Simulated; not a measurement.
## Ta3N5 (Cmcm): G0W0 under other settings

A base run on Ta3N5 (Cmcm), then changed inputs.

Program: an electronic-structure code. Level of theory: G0W0 on r2SCAN, plane waves, PAW. Results are calculated unless marked as measured.

### Step 1. Set-up

It takes space group Cmcm (No. 63, orthorhombic). Conventional cell: a = 3.886 Å, b = 10.212 Å, c = 10.262 Å, α = 90.00°, β = 90.00°, γ = 90.00°. Ta has 6 N at 2.04 to 2.14 Å nearest. Ta has 6 N at 1.96 to 2.24 Å nearest. Nearest to N lie 4 Ta at 2.06 to 2.22 Å. Nearest to N lie 3 Ta at 1.96 to 2.04 Å. Nearest to N lie 4 Ta at 2.03 to 2.24 Å. Farther neighbours and most contacts between anions are not listed.

Structure file:

```cif
data_structure
_symmetry_space_group_name_H-M 'P 1'
_symmetry_Int_Tables_number 1
_cell_length_a 5.4631
_cell_length_b 5.4631
_cell_length_c 10.2624
_cell_angle_alpha 90.000
_cell_angle_beta 90.000
_cell_angle_gamma 138.330
_cell_volume 203.63
loop_
_atom_site_label
_atom_site_type_symbol
_atom_site_fract_x
_atom_site_fract_y
_atom_site_fract_z
_atom_site_occupancy
Ta1 Ta 0.80290 0.19710 0.25000 1
Ta2 Ta 0.19710 0.80290 0.75000 1
Ta3 Ta 0.86545 0.13455 0.55906 1
Ta4 Ta 0.13455 0.86545 0.05906 1
Ta5 Ta 0.13455 0.86545 0.44094 1
Ta6 Ta 0.86545 0.13455 0.94094 1
N7 N 0.23678 0.76322 0.25000 1
N8 N 0.76322 0.23678 0.75000 1
N9 N 0.95299 0.04701 0.11949 1
N10 N 0.04701 0.95299 0.61949 1
N11 N 0.04701 0.95299 0.88051 1
N12 N 0.95299 0.04701 0.38051 1
N13 N 0.69138 0.30862 0.07378 1
N14 N 0.30862 0.69138 0.57378 1
N15 N 0.30862 0.69138 0.92622 1
N16 N 0.69138 0.30862 0.42622 1
```

The cell and positions come from the Crystallography Open Database and are kept as given unless a step says otherwise. Spin-orbit coupling is left out unless a step names it. The default PAW set here is soft_2. Its files were made with PBE.

### Step 2. The base run: 4×4×2 mesh, 168 empty bands, screening to 51 eV

G0W0 replaces the xc potential by the self-energy, built once from these orbitals. Only a window of levels is corrected, while the sums run over the empty bands that the input names.

input.yaml reads:

```yaml
crystal:
  lattice:
    - [1.9431, -5.1059, 0.0]
    - [1.9431, 5.1059, 0.0]
    - [0.0, 0.0, 10.2624]
  atoms:
    - { symbol: Ta, position: [0.8029, 0.1971, 0.25] }
    - { symbol: Ta, position: [0.1971, 0.8029, 0.75] }
    - { symbol: Ta, position: [0.86545, 0.13455, 0.55906] }
    - { symbol: Ta, position: [0.13455, 0.86545, 0.05906] }
    - { symbol: Ta, position: [0.13455, 0.86545, 0.44094] }
    - { symbol: Ta, position: [0.86545, 0.13455, 0.94094] }
    - { symbol: "N", position: [0.23678, 0.76322, 0.25] }
    - { symbol: "N", position: [0.76322, 0.23678, 0.75] }
    - { symbol: "N", position: [0.95299, 0.04701, 0.11949] }
    - { symbol: "N", position: [0.04701, 0.95299, 0.61949] }
    - { symbol: "N", position: [0.04701, 0.95299, 0.88051] }
    - { symbol: "N", position: [0.95299, 0.04701, 0.38051] }
    - { symbol: "N", position: [0.69138, 0.30862, 0.07378] }
    - { symbol: "N", position: [0.30862, 0.69138, 0.57378] }
    - { symbol: "N", position: [0.30862, 0.69138, 0.92622] }
    - { symbol: "N", position: [0.69138, 0.30862, 0.42622] }
kpoints:
  mp_grid: { grid: [4, 4, 2] }
hamiltonian:
  xc: r2scan
scf:
  occupations: { method: fixed }
gw:
  n_empty_bands: 168
  ecut_chi: 51
  qp_bands: [v4, c4]
  qp_kpoints: band_edges
  screening: { model: contour_deformation }
```

The run is started by

```console
> dft run input.yaml --threads 3 --pin off --max-ram 92160MiB --backend cuda --events-out ev --progress --plain --runs-dir out --devices 1 --max-vram 13GiB
```

Numbers of over 12 decimals in the logs are rounded to 6 here.

What it wrote:

```text
GPUs: using 1 of 1 available (devices: 1).
Engine: dft, x86_64-unknown-linux-gnu
Pseudopotentials: kind: paw
Pseudopotential: Ta, paw, valence charge 13, recommended cutoff 500 eV (meta_gga), Ta.paw
Pseudopotential: N, paw, valence charge 5, recommended cutoff 500 eV (meta_gga), N.paw
Functional definition: r2SCAN
  parameter k0 = 0.174
  parameter k1 = 0.065
  parameter a1 = 4.9479
  exchange = r2scan_x(k0 = k0, k1 = k1, a1 = a1)
  correlation = r2scan_c
device memory: the entry about to start is reckoned to put 4.1 GiB on a device that reports 54.2 GiB free (of which the cap on the GPU budget leaves the run 13.0 GiB)
GPU FFT provider: cuFFT
GPU libraries: cuBLAS 13.8.2, cuFFT 12.4.0, cuSOLVER 12.3.4
Crystal: 16 atoms, lattice volume = 203.632 Å³
Basis set: ecut = 500 eV, 5109 PW (Γ), exchange–correlation on 160×160×300 points (64 copies of the dense FFT grid, shifted against one another)
Bands: 80, of which v1, the nominal top of the filled ones, is band 64 counted from 1 (63 counted from 0)
Symmetry: 8 space group operations
Space group: Cmcm (ITA 63), of the structure as read, at distance tolerance 5.9e-5 Å
k-points: 14 of 32
Non-local potential: Ta, projectors of the file, l = 0: 3, l = 1: 2, l = 2: 2, l = 3: 1
Non-local potential: N, projectors of the file, l = 0: 2, l = 1: 2, l = 2: 1
PAW form: soft (Blöchl's): semilocal exchange-correlation on the pseudo side does not see the compensation charge
PAW frozen core: Ta, regenerated for the run's functional (the file was generated under x = pbe(κ = 0.804, μ = 0.219515), c = pbe(β = 0.066725))
PAW frozen core: N, regenerated for the run's functional (the file was generated under x = pbe(κ = 0.804, μ = 0.219515), c = pbe(β = 0.066725))
PAW one-centre angular grid: Ta, 590 points (default); XC on 160 Gauss nodes
PAW one-centre angular grid: N, 302 points (default); XC on 160 Gauss nodes
Initial density: superposition of atomic densities (neutral atoms: chi_scale 0, normalization atom), corrected by the library's trained network
Initial wavefunctions: pseudopotential atomic-orbital guess
GPU buffer pool allocated for 120000 grid points (all kernels)
GPU transforms: local potential and band sums: pruned to the plane-wave sphere, on 40×40×75
Functional: x = r2scan, c = r2scan; τ floored in thin density (d = 2e-4 eV/Å³)
SCF iter   1: F=—  HF=-63534.127564 eV  |F-HF|=—  |Δ(HF+E_count)|=         —  Δρ=1.31e-2  dr2=3.84e-1  dr2_τ=1.48e0  ethr=1.77e-3  ⟨swp⟩=5.0  Hψ=3961  notcnv=0  defer=183
preconditioner: auto → Resta (q_TF=auto, 2.525 Å⁻¹)  ε∞=6.3  [insulator: Δε(μ)=1.717 eV  Ē_g=10.089 eV  n_scr=56 (ndim 8)  ℏωp=23.3 eV  f_vac=0.062  ε∞_Penn≈6.3]
[...]
E_hartree    = 2647.983518
  E_xc         = -1824.678161
  E_vxc        = -2177.151734  (∫ρ·V_xc dr)
  E_paw        = -51826.100912  (= ΣΔE_a)
  E_vpaw       = -918.333114  (= ΣTr[D̂ρ^β])
  E_aug_tail   = 0.000634  (compensation charges beyond the density's cutoff)
  E_vtau       = 114.574714  (kinetic-family band-sum trace: ∫τ·v_τ [+ j·A + Jᵃ·Aᵃ] dr)
  E_ewald      = -9103.438537
  E_core_change = -4.833327  (= ΣΔE_core)
  E_smearing   = -0.000000  (= −TS)
  E_closure    = 0.000000  (closes the sum)
  Σ components = -63534.352776   (vs F -63534.352776, Δ=0.00e0)
--- Band table (eV; the first three rows and the last of 14) ---
  k-point 0: bands = [... 60 lower, 10.8812, 11.1816, 11.4232, 11.7144, 13.5369, 13.8303, 14.2188, 14.5584, ... 12 higher]
  k-point 1: bands = [... 60 lower, 10.9728, 10.9728, 11.1652, 11.1652, 13.7059, 13.7059, 14.5992, 14.5992, ... 12 higher]
  k-point 2: bands = [... 60 lower, 10.7957, 10.9633, 11.1036, 11.6243, 14.0437, 14.6461, 14.7940, 14.9784, ... 12 higher]
  k-point 13: bands = [... 60 lower, 10.5070, 10.5070, 11.1057, 11.1057, 13.6557, 13.6557, 14.7747, 14.7747, ... 12 higher]
--- G₀W₀: contour deformation, 6 samples at zero and on the imaginary axis and 1 off it, 32 q-points, 168 empty bands' worth ---
  eigenvalues of the whole cell's RPA ε∞ on this k-mesh (on a slab, of 1 + 4πα/V) = 9.1167, 9.1924, 10.5656; static W/v taken at q = 0 is 0.102431
  gw.qp_kpoints: band_edges: 13 of 14 stored k-points solved, in 1 pass; an edge of the gap read off the rows below is read off those points alone
    valence top: of the k-points left out ik 7 came nearest to being solved in a further pass, in band 64 (counted from 1, as in the quasiparticle table): it holds the edge there only if its correction is more favourable than any solved in that band by at least 0.860 eV; those differ by 0.140 eV
    conduction bottom: of the k-points left out ik 7 came nearest to being solved in a further pass, in band 66 (counted from 1, as in the quasiparticle table): it holds the edge there only if its correction is more favourable than any solved in that band by at least 1.071 eV; those differ by 0.145 eV
    ik  band        ε_KS         Σx   Σc(E_QP)       V_xc       Z   E_QP_lin       E_QP  E_QP is
     0    61     10.8812   -21.2752     3.4298   -18.3941  0.7662    11.4260    11.4299  root
     0    62     11.1816   -21.6952     3.4852   -18.8222  0.7670    11.7887    11.7936  root
     0    63     11.4232   -22.5613     3.5838   -19.6687  0.7736    12.1087    12.1143  root
     0    64     11.7144   -21.5026     3.1442   -19.0567  0.7734    12.4073    12.4126  root
     0    65     13.5369   -13.2872    -4.2153   -18.3830  0.7925    14.4293    14.4173  root
     0    66     13.8303   -13.7054    -4.0853   -18.7172  0.7897    14.7705    14.7568  root
     0    67     14.2188   -13.5237    -4.1530   -18.6035  0.7893    15.1599    15.1456  root
     0    68     14.5584   -13.2366    -4.6840   -18.8393  0.7815    15.4932    15.4770  root
[...]
13    65     13.6557   -13.4783    -4.0723   -18.4430  0.7904    14.5605    14.5480  root
    13    66     13.6557   -13.4783    -4.0723   -18.4430  0.7904    14.5605    14.5480  root
    13    67     14.7747   -13.2426    -4.0368   -18.2378  0.7869    15.7490    15.7331  root
    13    68     14.7747   -13.2426    -4.0368   -18.2378  0.7869    15.7490    15.7331  root
[key lines of the parts left out:]
SCF converged after 8 iterations
Free energy (F): -63534.352776 eV
Fermi energy:    11.714369 eV
```

Run time: 39 s. Hardware: 1 × NVIDIA H100 80GB HBM3 (shared by 6 runs) with 3 threads of AMD EPYC 7R13 (Zen 3), shared host; peak memory 1.8 GiB.

The column dr2 measures how far the density is from self-consistency, as an energy; F and HF (Harris–Foulkes) agree once it is small.

This step gave:

```yaml
bands_summed: 232
rpa_eps_infinity_on_this_mesh_eigenvalues: 9.117, 9.192, 10.57
plane_waves_in_the_screening_matrix: 165
q_points_in_the_mesh: 32
g0w0_gap_on_the_mesh: 1.729 eV
k_of_the_valence_top: 0, 0, 0
k_of_the_conduction_bottom: -0.5, -0.5, 0
starting_gap_on_the_mesh: 1.593 eV
z_at_the_valence_top: 0.7734
z_at_the_conduction_bottom: 0.7951
least_direct_g0w0_gap_on_the_computed_points: 1.977 eV
```

The gap on the mesh goes from 1.59 eV to 1.73 eV, a correction of +0.14 eV. Between the two edge states, bare exchange in place of the xc potential would open the gap by 7.48 eV, and correlation takes back 7.34 eV.

### Step 3. Variant: fewer bands

Changes to input.yaml since step 2:

```diff
@@ -29,4 +29,4 @@
 gw:
-  n_empty_bands: 168
-  ecut_chi: 51
+  n_empty_bands: 154
+  ecut_chi: 60
   qp_bands: [v4, c4]
```

What it wrote:

```text
GPUs: using 1 of 1 available (devices: 1).
[...]
GPU FFT provider: cuFFT
GPU libraries: cuBLAS 13.8.2, cuFFT 12.4.0, cuSOLVER 12.3.4
Crystal: 16 atoms, lattice volume = 203.632 Å³
Basis set: ecut = 500 eV, 5109 PW (Γ), exchange–correlation on 160×160×300 points (64 copies of the dense FFT grid, shifted against one another)
Bands: 80, of which v1, the nominal top of the filled ones, is band 64 counted from 1 (63 counted from 0)
Symmetry: 8 space group operations
[...]
k-points: 14 of 32
[...]
GPU buffer pool allocated for 120000 grid points (all kernels)
[...]
SCF iter   1: F=—  HF=-63534.127564 eV  |F-HF|=—  |Δ(HF+E_count)|=         —  Δρ=1.31e-2  dr2=3.84e-1  dr2_τ=1.48e0  ethr=1.77e-3  ⟨swp⟩=5.0  Hψ=3961  notcnv=0  defer=183
[...]
SCF iter   8: F=-63534.352776 eV  HF=-63534.352776 eV  |F-HF|=1.33e-8  |Δ(HF+E_count)|=   3.01e-7  Δρ=5.54e-6  dr2=9.49e-8  dr2_τ=1.44e-8  ethr=7.81e-11  ⟨swp⟩=12.4  Hψ=4482  notcnv=0
SCF 1 converged in 8 iterations: F = -63534.352776 eV  dr2 = 9.49e-8
[...]
NSCF: frozen V_eff on 14 k-points
[...]
G₀W₀ screening: q 1/14
[... further progress lines ...]
[...]
SCF converged after 8 iterations
Free energy (F): -63534.352776 eV
[...]
Internal energy: -63534.352776 eV  (E = F + TS)
E sigma→0 (E₀):  -63534.352776 eV
Fermi energy:    11.714369 eV
[...]
--- Band table (eV; the first three rows and the last of 14) ---
  k-point 0: bands = [... 60 lower, 10.8812, 11.1816, 11.4232, 11.7144, 13.5369, 13.8303, 14.2188, 14.5584, ... 12 higher]
  k-point 1: bands = [... 60 lower, 10.9728, 10.9728, 11.1652, 11.1652, 13.7059, 13.7059, 14.5992, 14.5992, ... 12 higher]
  k-point 2: bands = [... 60 lower, 10.7957, 10.9633, 11.1036, 11.6243, 14.0437, 14.6461, 14.7940, 14.9784, ... 12 higher]
  k-point 13: bands = [... 60 lower, 10.5070, 10.5070, 11.1057, 11.1057, 13.6557, 13.6557, 14.7747, 14.7747, ... 12 higher]
[...]
0    61     10.8812   -21.2752     3.4471   -18.3941  0.7644    11.4430    11.4472  root
     0    62     11.1816   -21.6952     3.5104   -18.8222  0.7649    11.8136    11.8189  root
     0    63     11.4232   -22.5613     3.6087   -19.6687  0.7718    12.1333    12.1392  root
     0    64     11.7144   -21.5026     3.1640   -19.0567  0.7713    12.4268    12.4325  root
     0    65     13.5369   -13.2872    -4.1580   -18.3830  0.7917    14.4885    14.4746  root
     0    66     13.8303   -13.7054    -4.0299   -18.7172  0.7887    14.8279    14.8122  root
     0    67     14.2188   -13.5237    -4.0990   -18.6035  0.7883    15.2160    15.1997  root
     0    68     14.5584   -13.2366    -4.6311   -18.8393  0.7804    15.5484    15.5299  root
[...]
13    65     13.6557   -13.4783    -4.0191   -18.4430  0.7894    14.6155    14.6012  root
    13    66     13.6557   -13.4783    -4.0191   -18.4430  0.7894    14.6155    14.6012  root
    13    67     14.7747   -13.2426    -3.9848   -18.2378  0.7857    15.8032    15.7851  root
    13    68     14.7747   -13.2426    -3.9848   -18.2378  0.7857    15.8032    15.7851  root
```

The job ended after 26 s (1 × NVIDIA H100 80GB HBM3 (shared by 6 runs) with 3 threads; peak memory 1.8 GiB; 38 s of CPU time).

Against the base:

```csv
setting,base,variant
empty bands,168,154
screening cutoff (eV),51,60
```

```csv
quantity,variant,base
starting gap on the mesh,1.593,1.593
G0W0 gap on the mesh,1.766,1.729
least direct G0W0 gap on the computed points,2.014,1.977
Z at the valence top,0.771,0.773
Z at the conduction bottom,0.794,0.795
```

### Step 4. Outcome

- base: 1.73 eV, 39 s
- fewer bands: 1.77 eV, 26 s

What this shows: Fewer bands: the gap moves by +0.04 eV; such settings are too crude to quote. The variant differs from the base in empty bands and screening cutoff together, so the change can't be laid to one of them. All runs here use a coarse mesh and modest cutoffs; they test settings and are not final values. The many-body steps are scalar-relativistic: spin-orbit coupling is not in them.

[Paths, hosts, dates, memory and timing lines, banners, echoed tables and standing remarks are left out of the program output.]

[Logs are printed without paths, hosts, clocks, repeated set-up lines and the standing remarks that a program may print on its own settings, such as how far it seeks lower states.]

[Runs of the session that timed out or met a known fault of the program may be left out.]

[Cells called generated may have been cut or substituted from an entry of the Crystallography Open Database or the Materials Project.]

[Hosts, paths, dates, database ids (printed as entryN), source tags and the programs' standing remarks are cut or masked in the printed files.]
